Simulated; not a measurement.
# Optical response of a layer of TiSeS (model structure)

Wanted: the polarisability per area and the absorbance of a TiSeS (model structure) sheet. The structure is a model built here, which may or may not match a known phase.

Method: DFT, PBE, plane-wave PAW, default files, scalar-relativistic, independent-particle optical response without local fields.

### 1. The structure

The cell holds 3 atoms: 1 Se, 1 Ti and 1 S. Cell: a = 3.551 Å, b = 3.551 Å, c = 29.611 Å, α = 90.0°, β = 90.0°, γ = 120.0°. The S of the upper face replaced by Se in a single layer of TiS2. Vacuum lies along c. The height across the vacuum is the one that the program set for its solve, not the one typed.

### 2. Relaxation

The structure was built or cut out here, so it is relaxed before any spectrum is computed.

This step: DFT, PBE, plane-wave PAW, default files, scalar-relativistic, relaxation.

Contents of input.yaml:

```yaml
crystal:
  lattice:
    - [3.55073497, 0.0, 0.0]
    - [-1.77536749, 3.07502668, 0.0]
    - [0.0, 0.0, 18.80316428]
  atoms:
    - { symbol: Se, position: [0.66666667, 0.33333333, 0.57725939] }
    - { symbol: Ti, position: [0.0, 0.0, 0.50009571] }
    - { symbol: S, position: [0.33333333, 0.66666667, 0.42274061] }
  periodic: [true, true, false]
kpoints:
  mp_grid: { grid: [9, 9, 1] }
scf:
  occupations: { method: fermi_dirac, width: 0.05 }
hamiltonian:
  xc: pbe
  pseudopotentials: { kind: paw }
output:
  forces: true
  stress: true
relax:
  f_tol: 0.02
  max_steps: 50
  cell: {}
```

Launch:

```sh
$ dft run input.yaml --threads 4 --pin off --max-ram 8192MiB --backend cpu --events-out ev --progress --plain --runs-dir out
```

Numbers of over 12 decimals in the logs are rounded to 6 here.

Output:

```text
Warning: crystal.periodic: the lattice vector that does not repeat stood 0.000° off the slab's normal, 18.803 Å along it as the deck builds it. The run solves the slab on a vector along the normal, 29.611 Å long, with every atom where it was (on the deck's vector they left 15.90 Å outside them, and the widest stretch free of ions among them is 1.45 Å). A fractional position that the run reports is one of the run's ce [...]
crystal.periodic: the lattice vector that does not repeat stood 0.000° off the slab's normal, 18.803 Å along it as the deck builds it. The run solves the slab on a vector along the normal, 29.611 Å long, with every atom where it was (on the deck's vector they left 15.90 Å outside them, and the widest stretch free of ions among them is 1.45 Å). A fractional position that the run reports is one of the run's cell, which [...]
Engine: dft, aarch64-unknown-linux-gnu
Pseudopotentials: kind: paw
Pseudopotential: Se, paw, valence charge 16, recommended cutoff 420 eV (normal), Se.paw
Pseudopotential: Ti, paw, valence charge 12, recommended cutoff 420 eV (normal), Ti.paw
Pseudopotential: S, paw, valence charge 6, recommended cutoff 420 eV (normal), S.paw
Functional definition: PBE
  parameter kappa = 0.804
  parameter beta = 0.066725
  exchange = pbe_x(kappa = kappa, mu = beta*pi^2/3)
  correlation = pbe_c(beta = beta)
Crystal: 3 atoms, lattice volume = 323.310 Å³
Basis set: ecut = 420 eV, 6273 PW (Γ), exchange–correlation on 48×48×400 points (8 copies of the dense FFT grid, shifted against one another)
Bands: 21, of which v1, the nominal top of the filled ones, is band 17 counted from 1 (16 counted from 0)
Symmetry: 6 space group operations
Space group: P3m1 (ITA 156), of the structure as read, at distance tolerance 6.9e-5 Å
k-points: 12 of 81 (time reversal used)
Non-local potential: Se, projectors of the file, l = 0: 2, l = 1: 2, l = 2: 3, l = 3: 1
Non-local potential: Ti, projectors of the file, l = 0: 3, l = 1: 2, l = 2: 3, l = 3: 1
Non-local potential: S, projectors of the file, l = 0: 2, l = 1: 2, l = 2: 2
PAW form: soft (Blöchl's): semilocal exchange-correlation on the pseudo side does not see the compensation charge
PAW one-centre angular grid: Se, 590 points (default); XC on 64 Gauss nodes
PAW one-centre angular grid: Ti, 590 points (default); XC on 64 Gauss nodes
PAW one-centre angular grid: S, 110 points (default); XC on 64 Gauss nodes
Initial density: superposition of atomic densities (neutral atoms: chi_scale 0, normalization atom), corrected by the library's trained network
Initial wavefunctions: pseudopotential atomic-orbital guess
Functional: x = pbe(κ = 0.804, μ = 0.219515), c = pbe(β = 0.066725)
SCF iter   1: F=—  HF=-8874.308804 eV  |F-HF|=—  |Δ(HF+E_count)|=         —  Δρ=1.43e-3  dr2=4.28e-2  ethr=1.77e-3  ⟨swp⟩=11.3  Hψ=1679  notcnv=0
preconditioner: auto → LDOS  [insulator: Δε(μ)=0.558 eV  Ē_g=6.632 eV  σ=0.050 eV  W_gap=0.62  n_scr=16 (ndim 8)  ℏωp=8.3 eV  f_vac=0.775  D(μ)=0.75/eV (n_scr^D=6)  ε∞_Penn≈2.6  β→1.0]
SCF iter   2: F=—  HF=-8874.313202 eV  |F-HF|=—  |Δ(HF+E_count)|=   4.40e-3  Δρ=1.95e-3  dr2=8.13e-2  ethr=1.26e-4  ⟨swp⟩=3.3  Hψ=579  notcnv=0
SCF iter   3: F=—  HF=-8874.306172 eV  |F-HF|=—  |Δ(HF+E_count)|=   7.03e-3  Δρ=5.43e-4  dr2=2.69e-3  ethr=1.26e-4  ⟨swp⟩=2.4  Hψ=377  notcnv=0
SCF iter   4: F=—  HF=-8874.305720 eV  |F-HF|=—  |Δ(HF+E_count)|=   4.52e-4  Δρ=1.32e-4  dr2=1.51e-4  ethr=7.91e-6  ⟨swp⟩=3.0  Hψ=413  notcnv=0
SCF iter   5: F=—  HF=-8874.305720 eV  |F-HF|=—  |Δ(HF+E_count)|=   1.33e-7  Δρ=3.18e-5  dr2=6.17e-6  ethr=4.44e-7  ⟨swp⟩=2.8  Hψ=414  notcnv=0
SCF iter   6: F=—  HF=-8874.305664 eV  |F-HF|=—  |Δ(HF+E_count)|=   5.56e-5  Δρ=1.14e-5  dr2=9.31e-7  ethr=1.81e-8  ⟨swp⟩=3.4  Hψ=487  notcnv=0
SCF iter   7: F=—  HF=-8874.305664 eV  |F-HF|=—  |Δ(HF+E_count)|=   2.49e-7  Δρ=5.20e-6  dr2=1.73e-7  ethr=2.74e-9  ⟨swp⟩=2.8  Hψ=391  notcnv=0
SCF iter   8: F=-8874.305664 eV  HF=-8874.305664 eV  |F-HF|=8.44e-9  |Δ(HF+E_count)|=   1.23e-7  Δρ=1.43e-6  dr2=2.28e-8  ethr=2.94e-10  ⟨swp⟩=6.0  Hψ=998  notcnv=0
SCF 1 converged in 8 iterations: F = -8874.305664 eV  dr2 = 2.28e-8
  greatest PAW one-centre occupation: 1.000 electrons in one spin orbital (limit 2), on the Se atom at site 0 (counted from 0), in its partial waves of l = 2
relax step   1: F+E_penalty+E_count = -8874.30566447 eV  Δ(F+E_penalty+E_count) = +0.000e0 eV  max|allowed force component| = 1.783e0 eV/Å  Δτ_max = 0.0000 Å  P = -1.431 N/m  Ω = 323.310 Å³  fix = [c, alpha, beta]  reactions: c -0.000 N/m  (8 SCF iters, dr2 threshold 1.00e-7 eV, accepted)
Crystal: 3 atoms, lattice volume = 312.631 Å³
Basis set: ecut = 420 eV, 6105 PW (Γ), exchange–correlation on 48×48×400 points (8 copies of the dense FFT grid, shifted against one another)
Initial density: handed on by an earlier stage of this run
Initial wavefunctions: those handed on with the density
iter 1 solved again at ethr=2.58e-4 eV; its pass at ethr=3.10e-3 eV (dr2=8.78e-2 eV) is discarded
SCF iter   1: F=—  HF=-8874.471549 eV  |F-HF|=—  |Δ(HF+E_count)|=         —  Δρ=4.12e-3  dr2=8.81e-2  ethr=2.58e-4  ⟨swp⟩=1.9  Hψ=2040  notcnv=0
preconditioner: auto → LDOS  [insulator: Δε(μ)=0.383 eV  Ē_g=6.719 eV  σ=0.050 eV  W_gap=0.70  n_scr=16 (ndim 8)  ℏωp=8.4 eV  f_vac=0.770  D(μ)=0.73/eV (n_scr^D=6)  ε∞_Penn≈2.6  β→1.0]
SCF iter   2: F=—  HF=-8874.480088 eV  |F-HF|=—  |Δ(HF+E_count)|=   8.54e-3  Δρ=2.39e-3  dr2=1.74e-1  ethr=2.58e-4  ⟨swp⟩=3.4  Hψ=490  notcnv=0
SCF iter   3: F=—  HF=-8874.467856 eV  |F-HF|=—  |Δ(HF+E_count)|=   1.22e-2  Δρ=1.86e-3  dr2=5.55e-2  ethr=2.58e-4  ⟨swp⟩=3.2  Hψ=428  notcnv=0
SCF iter   4: F=—  HF=-8874.462942 eV  |F-HF|=—  |Δ(HF+E_count)|=   4.91e-3  Δρ=3.32e-4  dr2=1.16e-3  ethr=1.63e-4  ⟨swp⟩=2.2  Hψ=442  notcnv=0
SCF iter   5: F=—  HF=-8874.462951 eV  |F-HF|=—  |Δ(HF+E_count)|=   8.44e-6  Δρ=9.76e-5  dr2=3.85e-5  ethr=3.41e-6  ⟨swp⟩=2.6  Hψ=371  notcnv=0
SCF iter   6: F=—  HF=-8874.462930 eV  |F-HF|=—  |Δ(HF+E_count)|=   2.06e-5  Δρ=3.22e-5  dr2=8.55e-6  ethr=1.13e-7  ⟨swp⟩=3.0  Hψ=479  notcnv=0
SCF iter   7: F=—  HF=-8874.462932 eV  |F-HF|=—  |Δ(HF+E_count)|=   1.41e-6  Δρ=8.99e-6  dr2=3.03e-7  ethr=2.51e-8  ⟨swp⟩=2.8  Hψ=367  notcnv=0
SCF iter   8: F=-8874.462932 eV  HF=-8874.462932 eV  |F-HF|=1.23e-7  |Δ(HF+E_count)|=   5.10e-7  Δρ=2.61e-6  dr2=1.55e-8  ethr=8.82e-10  ⟨swp⟩=6.2  Hψ=1047  notcnv=0
SCF 2 converged in 8 iterations: F = -8874.462932 eV  dr2 = 1.55e-8
relax step   2: F+E_penalty+E_count = -8874.46293222 eV  Δ(F+E_penalty+E_count) = -1.573e-1 eV  max|allowed force component| = 2.970e-1 eV/Å  Δτ_max = 0.0888 Å  P = -0.910 N/m  Ω = 312.631 Å³  energy of the carried Pulay correction = +1.310e-4 eV  fix = [c, alpha, beta]  reactions: c -0.000 N/m  (8 SCF iters, dr2 threshold 3.00e-7 eV, accepted)
Crystal: 3 atoms, lattice volume = 309.985 Å³
Basis set: ecut = 420 eV, 6045 PW (Γ), exchange–correlation on 48×48×400 points (8 copies of the dense FFT grid, shifted against one another)
iter 1 solved again at ethr=9.12e-5 eV; its pass at ethr=3.10e-3 eV (dr2=3.10e-2 eV) is discarded
SCF iter   1: F=—  HF=-8874.469697 eV  |F-HF|=—  |Δ(HF+E_count)|=         —  Δρ=1.96e-3  dr2=3.13e-2  ethr=9.12e-5  ⟨swp⟩=2.0  Hψ=1602  notcnv=0
preconditioner: auto → LDOS  [insulator: Δε(μ)=0.400 eV  Ē_g=6.821 eV  σ=0.050 eV  W_gap=0.71  n_scr=16 (ndim 8)  ℏωp=8.4 eV  f_vac=0.774  D(μ)=0.74/eV (n_scr^D=6)  ε∞_Penn≈2.5  β→1.0]
SCF iter   2: F=—  HF=-8874.477499 eV  |F-HF|=—  |Δ(HF+E_count)|=   7.80e-3  Δρ=3.54e-3  dr2=1.13e-1  ethr=9.12e-5  ⟨swp⟩=3.2  Hψ=494  notcnv=0  recentre
SCF iter   3: F=—  HF=-8874.466554 eV  |F-HF|=—  |Δ(HF+E_count)|=   1.09e-2  Δρ=9.81e-4  dr2=1.05e-2  ethr=9.12e-5  ⟨swp⟩=2.9  Hψ=417  notcnv=0
SCF iter   4: F=—  HF=-8874.465525 eV  |F-HF|=—  |Δ(HF+E_count)|=   1.03e-3  Δρ=1.72e-4  dr2=1.35e-4  ethr=3.08e-5  ⟨swp⟩=2.8  Hψ=418  notcnv=0
SCF iter   5: F=—  HF=-8874.465510 eV  |F-HF|=—  |Δ(HF+E_count)|=   1.52e-5  Δρ=7.87e-5  dr2=7.83e-5  ethr=3.97e-7  ⟨swp⟩=3.6  Hψ=457  notcnv=0
SCF iter   6: F=—  HF=-8874.465507 eV  |F-HF|=—  |Δ(HF+E_count)|=   2.30e-6  Δρ=4.27e-5  dr2=1.90e-5  ethr=2.30e-7  ⟨swp⟩=2.2  Hψ=357  notcnv=0
SCF iter   7: F=—  HF=-8874.465507 eV  |F-HF|=—  |Δ(HF+E_count)|=   7.88e-7  Δρ=1.34e-5  dr2=2.35e-6  ethr=5.60e-8  ⟨swp⟩=2.2  Hψ=384  notcnv=0
SCF iter   8: F=-8874.465507 eV  HF=-8874.465507 eV  |F-HF|=4.42e-8  |Δ(HF+E_count)|=   2.26e-7  Δρ=2.88e-6  dr2=3.34e-8  ethr=8.82e-10  ⟨swp⟩=5.1  Hψ=1317  notcnv=0
SCF 3 converged in 8 iterations: F = -8874.465507 eV  dr2 = 3.34e-8
relax step   3: F+E_penalty+E_count = -8874.46550681 eV  Δ(F+E_penalty+E_count) = -2.575e-3 eV  max|allowed force component| = 2.699e-1 eV/Å  Δτ_max = 0.0379 Å  P = +0.370 N/m  Ω = 309.985 Å³  energy of the carried Pulay correction = +1.642e-4 eV  fix = [c, alpha, beta]  reactions: c +0.000 N/m  (8 SCF iters, dr2 threshold 3.00e-7 eV, accepted)
[...]
relax step   4: F+E_penalty+E_count = -8874.46963594 eV  Δ(F+E_penalty+E_count) = -4.129e-3 eV  max|allowed force component| = 1.925e-2 eV/Å  Δτ_max = 0.0216 Å  P = -0.061 N/m  Ω = 309.755 Å³  energy of the carried Pulay correction = +1.671e-4 eV  fix = [c, alpha, beta]  reactions: c -0.000 N/m  (8 SCF iters, dr2 threshold 3.00e-7 eV, accepted)
[...]
relax step   5: F+E_penalty+E_count = -8874.46967487 eV  Δ(F+E_penalty+E_count) = -3.893e-5 eV  max|allowed force component| = 7.240e-4 eV/Å  Δτ_max = 0.0010 Å  P = -0.005 N/m  Ω = 309.477 Å³  energy of the carried Pulay correction = +1.705e-4 eV  fix = [c, alpha, beta]  reactions: c -0.000 N/m  (6 SCF iters, dr2 threshold 5.59e-9 eV, accepted)
Initial wavefunctions: pseudopotential atomic-orbital guess (no wavefunctions were taken with the density)
iter 1 solved again at ethr=1.18e-6 eV; its pass at ethr=3.10e-3 eV (dr2=4.01e-4 eV) is discarded
SCF iter   1: F=—  HF=-8874.469495 eV  |F-HF|=—  |Δ(HF+E_count)|=         —  Δρ=1.49e-5  dr2=1.11e-7  ethr=1.18e-6  ⟨swp⟩=5.2  Hψ=2540  notcnv=0
eigensolver tolerance schedule: the retry pair's looser diagonalisation over-reported the residual by 3600.64 of it (diagonalisation noise at an unbounded share of the residual, at the tolerance the schedule requests for it); recorded, not acted on — ethr = c·dr2/N_el stays at c = 1.0e-1
preconditioner: auto → LDOS  [insulator: Δε(μ)=0.362 eV  Ē_g=6.824 eV  σ=0.050 eV  W_gap=0.70  n_scr=16 (ndim 8)  ℏωp=8.4 eV  f_vac=0.772  D(μ)=0.73/eV (n_scr^D=6)  ε∞_Penn≈2.5  β→1.0]
SCF iter   2: F=—  HF=-8874.469480 eV  |F-HF|=—  |Δ(HF+E_count)|=   1.55e-5  Δρ=4.39e-6  dr2=3.73e-7  ethr=3.27e-10  ⟨swp⟩=4.7  Hψ=787  notcnv=0
SCF iter   3: F=—  HF=-8874.469480 eV  |F-HF|=—  |Δ(HF+E_count)|=   1.63e-8  Δρ=6.79e-6  dr2=8.49e-7  ethr=3.27e-10  ⟨swp⟩=2.8  Hψ=501  notcnv=0
SCF iter   4: F=—  HF=-8874.469480 eV  |F-HF|=—  |Δ(HF+E_count)|=   5.30e-8  Δρ=1.67e-6  dr2=6.01e-8  ethr=3.27e-10  ⟨swp⟩=2.6  Hψ=360  notcnv=0
SCF iter   5: F=—  HF=-8874.469480 eV  |F-HF|=—  |Δ(HF+E_count)|=   4.17e-9  Δρ=5.01e-7  dr2=3.58e-9  ethr=1.77e-10  ⟨swp⟩=2.4  Hψ=365  notcnv=0
SCF iter   6: F=—  HF=-8874.469480 eV  |F-HF|=—  |Δ(HF+E_count)|=  3.64e-10  Δρ=1.31e-7  dr2=1.97e-10  ethr=1.05e-11  ⟨swp⟩=3.2  Hψ=551  notcnv=0
SCF iter   7: F=-8874.469480 eV  HF=-8874.469480 eV  |F-HF|=4.73e-11  |Δ(HF+E_count)|=  2.36e-10  Δρ=2.00e-8  dr2=1.60e-12  ethr=1.00e-12  ⟨swp⟩=7.8  Hψ=1589  notcnv=0
SCF 6 converged in 7 iterations: F = -8874.469480 eV  dr2 = 1.60e-12
relax step   6: F+E_penalty+E_count = -8874.46947952 eV  Δ(F+E_penalty+E_count) = +1.954e-4 eV  max|allowed force component| = 7.187e-4 eV/Å  Δτ_max = 0.0000 Å  P = -0.003 N/m  Ω = 309.477 Å³  fix = [c, alpha, beta]  reactions: c -0.000 N/m  stress off target by 3.03e-3 N/m on what of the cell is left free  SCF on the basis re-selected at this cell (its energy is not comparable with the rows above)  (7 SCF iters)
basis re-selected at this cell: Δ(F+E_penalty+E_count) = +1.954e-4 eV, ΔP = +0.002 N/m vs the last step (what re-selecting the basis moved, of the pressure what is left beyond the Pulay correction that the steps carried, after the strain that the cell walked since its last selection, with what the two solves' SCF thresholds leave and, on support functions, any second-order correction that the steps lacked; it is no m [...]
SCF converged after 7 iterations
Free energy (F): -8874.469480 eV
Harris-Foulkes:  -8874.469480 eV  (|F-HF|=4.73e-11)
Internal energy: -8874.463636 eV  (E = F + TS)
E sigma→0 (E₀):  -8874.466558 eV
Entropy (-TS):   -0.005843 eV (-1.948 meV/atom)
Fermi energy:    -5.455586 eV
--- Per-component energies (eV) ---
  E_band       = -1059.708728
  E_kinetic    = 496.626704
  E_local      = -63380.796434  (includes V_loc(G=0)·N_el)
  E_nonlocal   = -561.125251
  E_hartree    = 31324.282130
  E_xc         = -299.307307
  E_vxc        = -308.175513  (∫ρ·V_xc dr)
  E_paw        = -3557.928357  (= ΣΔE_a)
  E_vpaw       = 45.198082  (= ΣTr[D̂ρ^β])
  E_aug_tail   = -0.000483  (compensation charges beyond the density's cutoff)
  E_ewald      = 27103.785361
  E_smearing   = -0.005843  (= −TS)
  E_closure    = -0.000000  (closes the sum)
  Σ components = -8874.469480   (vs F -8874.469480, Δ=0.00e0)
--- Forces (eV/Å), atoms counted from 1 ---
  atom   1  Se    -0.00000000     0.00000000    -0.00036123
  atom   2  Ti     0.00000000    -0.00000000     0.00071911
  atom   3  S      0.00000000     0.00000000    -0.00035667
  max |Σ_I F_I| component: 1.22e-6 eV/Å
--- 2D stress c σ (N/m, compression-positive) ---
       -0.003035      -0.000000      -0.000000
       -0.000000      -0.003035       0.000000
       -0.000000       0.000000      -0.000000
  P = ½ c Tr σ = -0.0030 N/m
--- Relaxed structure (5 steps of the walk, 5 accepted, 1 SCFs on fresh bases) ---
  F+E_penalty+E_count = -8874.46947952 eV   max|allowed force component| = 7.187e-4 eV/Å   (the final SCF, on the basis selected at the relaxed cell)
  cell:  # Å, volume = 309.4772 Å³
    - [3.473948, 2.8243237771644554e-9, 0]
    - [-1.736974, 3.008528, 0]
    - [0, 0, 29.610884]
  atoms:
    - { symbol: Se, position: [0.666667, 0.333333, 0.369237] }
    - { symbol: Ti, position: [1.0141963167902406e-18, 0, 0.314279] }
    - { symbol: S, position: [0.333333, 0.666667, 0.269058] }
```

Wall time 11 s (4 threads of Arm Neoverse V2, shared host); peak memory 0.59 GiB.

With the open boundary the program solves in a cell lengthened to 29.6 Å along the normal; volumes below are of that cell.

Step by step:

```
step  energy less that of the first step (eV)  largest force component (eV/Å)  volume (Å³)
   1                                   0.0000                          1.7825       323.31
   2                                  -0.1573                          0.2970       312.63
   3                                  -0.1598                          0.2699       309.99
   4                                  -0.1640                          0.0193       309.75
   5                                  -0.1640                          0.0007       309.48
  6*                                  -0.1638                          0.0007       309.48
```

Relaxation steps marked * repeat the geometry before them on a plane-wave basis chosen anew for their cell, so energy and pressure can jump there.

The run keeps the 6 symmetry operations that it works with, so distortions that break them were not tested.

```
cell as run  before  after  change
      a (Å)   3.551  3.474  -2.2 %
      b (Å)   3.551  3.474  -2.2 %
```

The atoms that moved most (Å, along periodic axes as changes of fractional coordinates times the final cell, across vacuum about the mean position):

```
atom     dx     dy      dz  length
 Ti2  0.000  0.000  -0.097   0.097
 Se1  0.000  0.000   0.079   0.079
  S3  0.000  0.000   0.018   0.018
```

The relaxed structure:

```
Se Ti S
1.0
     3.47395    0.00000    0.00000
    -1.73697    3.00853    0.00000
     0.00000    0.00000   29.61088
Se Ti S
1 1 1
Direct
  0.66667 0.33333 0.36924
  0.00000 0.00000 0.31428
  0.33333 0.66667 0.26906
```

The relaxation ends with a largest force component of 7.2e-4 eV/Å.

### 3. Ground state and bands

First the ground state: is it a metal or has it a gap?

This step: DFT, PBE, plane-wave PAW, default files, scalar-relativistic, ground state.

Contents of input.yaml:

```yaml
crystal:
  lattice:
    - [3.4739483637, 2.8e-09, 0.0]
    - [-1.7369741843, 3.008527533, 0.0]
    - [0.0, 0.0, 29.6108840094]
  atoms:
    - { symbol: Se, position: [0.6666666667, 0.3333333333, 0.3692370583] }
    - { symbol: Ti, position: [0.0, 0.0, 0.3142788026] }
    - { symbol: S, position: [0.3333333333, 0.6666666667, 0.2690577287] }
  periodic: [true, true, false]
kpoints:
  mp_grid: { grid: [9, 9, 1] }
  band_path:
    path:
      - [0.0, 0.0, 0.0]
      - [0.5, 0.0, 0.0]
      - [0.33333333, 0.33333333, 0.0]
      - [0.0, 0.0, 0.0]
    npoints: 20
scf:
  occupations: { method: fermi_dirac, width: 0.05 }
  n_extra_bands: 7
hamiltonian:
  xc: pbe
  pseudopotentials: { kind: paw }
output:
  forces: true
  stress: true
  populations: true
  write_bands: true
```

Output:

```text
[...]
Crystal: 3 atoms, lattice volume = 309.477 Å³
Basis set: ecut = 420 eV, 6033 PW (Γ), exchange–correlation on 48×48×400 points (8 copies of the dense FFT grid, shifted against one another)
Bands: 24, of which v1, the nominal top of the filled ones, is band 17 counted from 1 (16 counted from 0)
Symmetry: 6 space group operations
[...]
k-points: 12 of 81 (time reversal used)
[...]
SCF iter   1: F=—  HF=-8874.478130 eV  |F-HF|=—  |Δ(HF+E_count)|=         —  Δρ=1.72e-3  dr2=1.11e-1  ethr=1.77e-3  ⟨swp⟩=13.0  Hψ=2087  notcnv=0
[...]
SCF iter   7: F=-8874.469479 eV  HF=-8874.469479 eV  |F-HF|=5.37e-8  |Δ(HF+E_count)|=   1.69e-6  Δρ=3.66e-6  dr2=5.02e-8  ethr=2.94e-10  ⟨swp⟩=15.7  Hψ=1954  notcnv=0
SCF 1 converged in 7 iterations: F = -8874.469479 eV  dr2 = 5.02e-8
[...]
NSCF: frozen V_eff on 61 k-points
SCF converged after 7 iterations
Free energy (F): -8874.469479 eV
[...]
Internal energy: -8874.463636 eV  (E = F + TS)
E sigma→0 (E₀):  -8874.466558 eV
Entropy (-TS):   -0.005843 eV (-1.948 meV/atom)
Fermi energy:    -5.455668 eV
[...]
--- Forces (eV/Å), atoms counted from 1 ---
  atom   1  Se    -0.00000000     0.00000000    -0.00033330
  atom   2  Ti     0.00000000    -0.00000000     0.00072237
  atom   3  S      0.00000000    -0.00000000    -0.00034719
  max |Σ_I F_I| component: 4.19e-5 eV/Å
--- 2D stress c σ (N/m, compression-positive) ---
       -0.002786      -0.000000       0.000000
       -0.000000      -0.002786      -0.000000
        0.000000       0.000000       0.000000
  P = ½ c Tr σ = -0.0028 N/m
--- Band table (eV; the first three rows and the last of 12) ---
  k-point 0: bands = [... 13 lower, -8.1668, -7.0113, -5.1236, -5.1236, -5.0413, -5.0413, -4.4619, -1.9465, ... 3 higher]
  k-point 1: bands = [... 13 lower, -8.1338, -6.7369, -6.2668, -5.7746, -4.8800, -4.4354, -4.1562, -2.4684, ... 3 higher]
  k-point 2: bands = [... 13 lower, -8.0857, -7.8703, -6.5547, -6.3016, -5.0650, -4.0751, -3.9511, -2.7878, ... 3 higher]
  k-point 11: bands = [... 13 lower, -9.4355, -8.2031, -7.9074, -7.7804, -4.3844, -4.0907, -3.9495, -2.6184, ... 3 higher]
  the weakly bound empty levels are not read free of the cell's end (no_gap_told)
--- Löwdin populations: 3 sites ---
  site symbol       q [e]
     0     Se     16.2686
     1     Ti     11.2426
     2      S      6.3340
  spilling = 0.004553 (of n_electrons = 34.000000)
```

The job ended after 6.2 s (4 threads; peak memory 0.69 GiB).

Numbers from this step:

* free energy: -8874.4695 eV
* Fermi energy: -5.456 eV
* electrons: 34
* symmetry operations: 6
* gap on the path: 0 eV

There are states at the Fermi level within the smearing, so the occupations stay smeared and the carriers get a Drude term.

Electronic bands along the path, in eV, zero at the Fermi level; # counts the bands kept:

```
  point     #4     #5     #6     #7    #8    #9   #10   #11
      Γ  -2.71  -1.56   0.33   0.33  0.41  0.41  0.99  3.51
halfway  -2.76  -2.63  -1.17  -0.94  0.33  1.41  1.53  2.73
      M  -2.84  -2.74  -1.99  -1.15  0.03  1.37  1.72  3.41
halfway  -3.07  -2.74  -2.23  -2.05  0.67  1.43  1.59  2.86
      K  -3.98  -2.75  -2.45  -2.33  1.07  1.36  1.51  2.84
halfway  -3.10  -2.61  -1.72  -1.16  0.68  1.20  1.70  2.67
      Γ  -2.71  -1.56   0.33   0.33  0.41  0.41  0.99  3.51
```

(Continued in part 2 of 2.)

[Logs are printed without paths, hosts, clocks, repeated set-up lines and the standing remarks that a program may print on its own settings, such as how far it seeks lower states.]

[Hosts, paths, dates, database ids (printed as entryN), source tags and the programs' standing remarks are cut or masked in the printed files.]
